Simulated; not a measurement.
# Cost against accuracy in the optics of CaSe, part 2 of 2

How far do the settings move the optical read-outs of CaSe? The cell comes from an older database entry, whose edges can differ from later determinations, mostly by under a per cent.

DFT, PBE, plane-wave PAW, default files, scalar-relativistic, independent-particle optical response without local fields.

So far, electronic dielectric constant ε∞, mean over x, y and z (by symmetry where fewer were run): step 2 (spectrum) 6.14.

The database entry behind the starting cell differs from later determinations by our own check (0.1 to 0.3 % short, probably kX units), so it need not match the best structure at ambient conditions.

In doubt: masses and optical values from hybrid runs of this build are listed as unsure, which bears on optical spectra.

## Step 6: Functional r2SCAN

r2SCAN is a meta-GGA; through the kinetic-energy density it tends to open gaps somewhat over a GGA.

This step: DFT, r2SCAN, plane-wave PAW, default files, scalar-relativistic, independent-particle optical response without local fields.

File input.yaml:

```yaml
crystal:
  lattice:
    - [0.0, 2.956, 2.956]
    - [2.956, 0.0, 2.956]
    - [2.956, 2.956, 0.0]
  atoms:
    - { symbol: Se, position: [0.5, 0.5, 0.5] }
    - { symbol: Ca, position: [0.0, 0.0, 0.0] }
kpoints:
  mp_grid: { grid: [7, 7, 7] }
scf:
  occupations: { method: fixed }
hamiltonian:
  xc: r2scan
  pseudopotentials: { kind: paw }
output:
  optics:
    e_range: [0, 20]
    de: 0.05
    sigma: 0.15
    nscf_kmesh: { grid: [8, 8, 8] }
    bands: { spectra_wanted_up_to: 20 }
```

Launch:

```bash
$ dft run input.yaml --threads 4 --pin off --max-ram 8192MiB --backend cpu --events-out ev --progress --plain --runs-dir out
```

Numbers of over 12 decimals in the logs are rounded to 6 here.

Log:

```text
[...]
Crystal: 2 atoms, lattice volume = 51.659 Å³
Basis set: ecut = 500 eV, 1363 PW (Γ), exchange–correlation on 128×128×128 points (64 copies of the dense FFT grid, shifted against one another)
Bands: 17, of which v1, the nominal top of the filled ones, is band 13 counted from 1 (12 counted from 0)
[...]
k-points: 20 of 343
[...]
SCF 1 converged in 8 iterations: F = -7304.447856 eV  dr2 = 3.80e-12
[...]
SCF converged after 8 iterations
Free energy (F): -7304.447856 eV
[...]
Fermi energy:    6.833910 eV
[...]
(head of the table of spectra)
# eps_inf(xx yy zz) = 5.337404 5.337404 5.337404
# eps_inf_bands = all
# eps_inf_summed_bands(xx yy zz) = 5.316049 5.316049 5.316049
# eps_inf_completed(xx yy zz) = 5.337404 5.337404 5.337404
# k_sum = mesh_cells
# eps2_relative_error = 0.0015
# eps_inf_relative_error = 0.0038
# f_sum_n_eff(xx yy zz) = 14.212175 14.212175 14.212175 of n_electrons = 26.000000
# f_sum_n_eff_momentum_only(xx yy zz) = 11.839094 11.839094 11.839094
# n_bands = 40
# n_bands_set_by = photon_energy
# valid_up_to_ev = 28.953590
# evaluated_top_ev = 82.350000
# all_electron_strengths = true
# band_completion = completed
# lanczos_steps = 6
# wanted_up_to_ev = 20.000000
# change_inside_cells = 0.0001 (estimated)
```

It took 3.6 s on 4 threads of AMD EPYC 9R45 (Zen 5), shared host; peak memory 0.87 GiB; 13 s of CPU time.

This step gave:

```
electronic dielectric constant ε∞, mean over x, y and z (by symmetry where fewer were run)                                                          : 5.337
absorption onset, first axis (α over 10⁴ cm⁻¹, or the direct gap if that lies higher)                                                               : 3.442 eV
main peak of Im epsilon, first axis                                                                                                                 : 6.241 eV
centre of weight of the strongest loss peak in the window                                                                                           : 16.24 eV
photocurrent from vertical transitions in a film 500 nm thick on a perfect mirror (two passes), AM1.5G, no front reflection, all carriers collected : 0.5298 mA/cm²
least direct gap on the mesh                                                                                                                        : 3.442 eV
spectra valid up to                                                                                                                                 : 28.95 eV
program's estimate of the k-sum error in Im epsilon                                                                                                 : 0.15 %
electrons in the f-sum                                                                                                                              : 14.21
```

The runs together. Im ε against photon energy; read off at these points:

```
photon energy (eV)  base run  functional r2SCAN
               2.0         0                  0
               3.0      1.21             1.1e-5
               4.0      7.28               4.05
               5.0      8.09               6.70
               5.6      9.13               7.18
               6.0      8.15               7.57
               6.2      8.26               8.23
               7.0      7.45               7.24
               8.0      3.29               6.30
               9.0      1.49               3.42
              10.0      1.69               1.36
              11.0      2.10               2.04
              11.4      2.49               2.08
              12.0      1.04               2.39
              13.0     0.740              0.930
              14.0     0.742              0.724
              15.0     0.492              0.608
              16.0     0.370              0.562
              17.0     0.536              0.380
              18.0     0.300              0.384
              19.0     0.156              0.273
              20.0     0.113              0.152
```

ε∞ goes from 6.14 to 5.34, the least direct gap goes from 2.96 to 3.44 eV, the onset goes from 2.96 to 3.44 eV and the main peak goes from 5.66 to 6.24 eV, at 1.5 times the base run's time.

## Step 7: Static response with local fields, r2SCAN

A static field by perturbation theory: the induced potential is included, and the Born charges come with it.

This step: DFT, r2SCAN, plane-wave PAW, default files, scalar-relativistic, static field response by perturbation theory with local fields.

input.yaml, the sections that differ from step 6:

```yaml
dielectric: {}
# crystal, kpoints, scf, hamiltonian: as in step 6
# output: removed
```

Log:

```text
[...]
Crystal: 2 atoms, lattice volume = 51.659 Å³
Basis set: ecut = 500 eV, 1363 PW (Γ), exchange–correlation on 128×128×128 points (64 copies of the dense FFT grid, shifted against one another)
Bands: 17, of which v1, the nominal top of the filled ones, is band 13 counted from 1 (12 counted from 0)
[...]
k-points: 40 of 343 (irreducible under 8 space group operations, time reversal used)
[...]
SCF 1 converged in 8 iterations: F = -7304.447856 eV  dr2 = 4.39e-12
[...]
DFPT response loops at Γ: preconditioner auto → none (the input reference at scf.mixing.eps_inf says where Resta's filter doesn't serve); β = 0.50; Broyden in place of MSR1
[...]
Bands: 14, of which v1, the nominal top of the filled ones, is band 13 counted from 1 (12 counted from 0)
k-points: 60 of 512 (irreducible under 12 space group operations)
[...]
SCF 1 converged in 3 iterations: F = -7304.444410 eV  dr2 = 7.75e-8
[...]
SCF converged after 8 iterations
Free energy (F): -7304.447856 eV
[...]
Fermi energy:    6.833910 eV
[...]
ε∞ (high-frequency dielectric tensor):
[...]
solved inside a basis spanned on kpoints, on 8×8×8 k-points, its susceptibility summed on 12×12×12: ε∞ is read to err by 1.3e-2, Z* by 1.7e-2 e (field_mesh: kpoints solves on kpoints); Z* is corrected for what the basis lacks
```

Wall time 10 s (4 threads); peak memory 0.98 GiB; 37 s of CPU time.

Numbers from this step:

| Property | Result |
| --- | --- |
| electronic dielectric constant ε∞, mean over x, y and z (by symmetry where fewer were run) | 5.104 |

ε∞ with local fields:

```
5.10 0.00 0.00
0.00 5.10 0.00
0.00 0.00 5.10
```

Diagonal elements. Born, by row:

```
atom  Z*xx (e)  Z*yy (e)  Z*zz (e)
 Se1    -2.329    -2.329    -2.329
 Ca2     2.329     2.329     2.329
```

The ε∞ with local fields is isotropic, 5.10.

## Step 8: Cost and result

Missteps, static runs and runs along another axis are left out of this table.

Times are for 4 threads of AMD EPYC 9R45 (Zen 5), shared host. The runs compared:

```
no.                                                        run  electronic dielectric constant ε∞, mean over x, y and z (by symmetry where fewer were run)  least direct gap on the mesh (eV)     time  memory (GiB)
  1                                                   spectrum                                                                                       6.143                              2.964    2.4 s          0.73
  2  base functional on a coarse mesh, 7×7×7 (k not converged)                                                                                       6.143                              2.998   0.68 s          0.38
  3                             hybrid HSE06 (k not converged)                                                                                       4.899                              4.053  1.9 min           1.2
  4                                             functional LDA                                                                                       6.453                              2.819    2.4 s          0.72
  5                                          functional r2SCAN                                                                                       5.337                              3.442    3.6 s          0.87
```

## Step 9: What came out

```yaml
electronic_dielectric_constant_eps_infinity_mean_over_x_y_and_z_by_symmetry_where_fewer_were_run_independent_particles: 6.14
absorption_onset_first_axis_alpha_over_1e4_cm_minus1_or_the_direct_gap_if_that_lies_higher: 2.96 eV
main_peak_of_im_epsilon_first_axis: 5.66 eV
centre_of_weight_of_the_strongest_loss_peak_in_the_window_first_axis: 15.5 eV
photocurrent_from_vertical_transitions_in_a_film_500_nm_thick_on_a_perfect_mirror_two_passes_am1p5g_no_front_reflection_all_carriers_collected: 2.06 mA/cm²
electronic_dielectric_constant_eps_infinity_mean_over_x_y_and_z_by_symmetry_where_fewer_were_run_static_response_with_local_fields_r2scan: 5.10
```

ε∞ moves most in “hybrid HSE06, against base functional on a coarse mesh, 7×7×7” (-20 %), “functional r2SCAN” (-13 %) and “functional LDA” (+5 %). Lines 0.15 eV wide carry a tail of absorption under the direct gap, past the threshold already at 2.85 eV. Across the runs of step 8 the electronic dielectric constant ε∞, mean over x, y and z (by symmetry where fewer were run) runs from 4.90 (hybrid HSE06 (k not converged)) to 6.45 (functional LDA), while the wall time spans a factor of 168. In the base spectrum excitons and phonon-assisted transitions are missing, and so are local fields; PBE gaps are as a rule too small, which pulls the onset down and ε∞ up. In the base run ε includes the program's bounded estimate of what the bands above those summed add.

[Logs are printed without paths, hosts, clocks, repeated set-up lines and the standing remarks that a program may print on its own settings, such as how far it seeks lower states.]

[Hosts, paths, dates, database ids (printed as entryN), source tags and the programs' standing remarks are cut or masked in the printed files.]
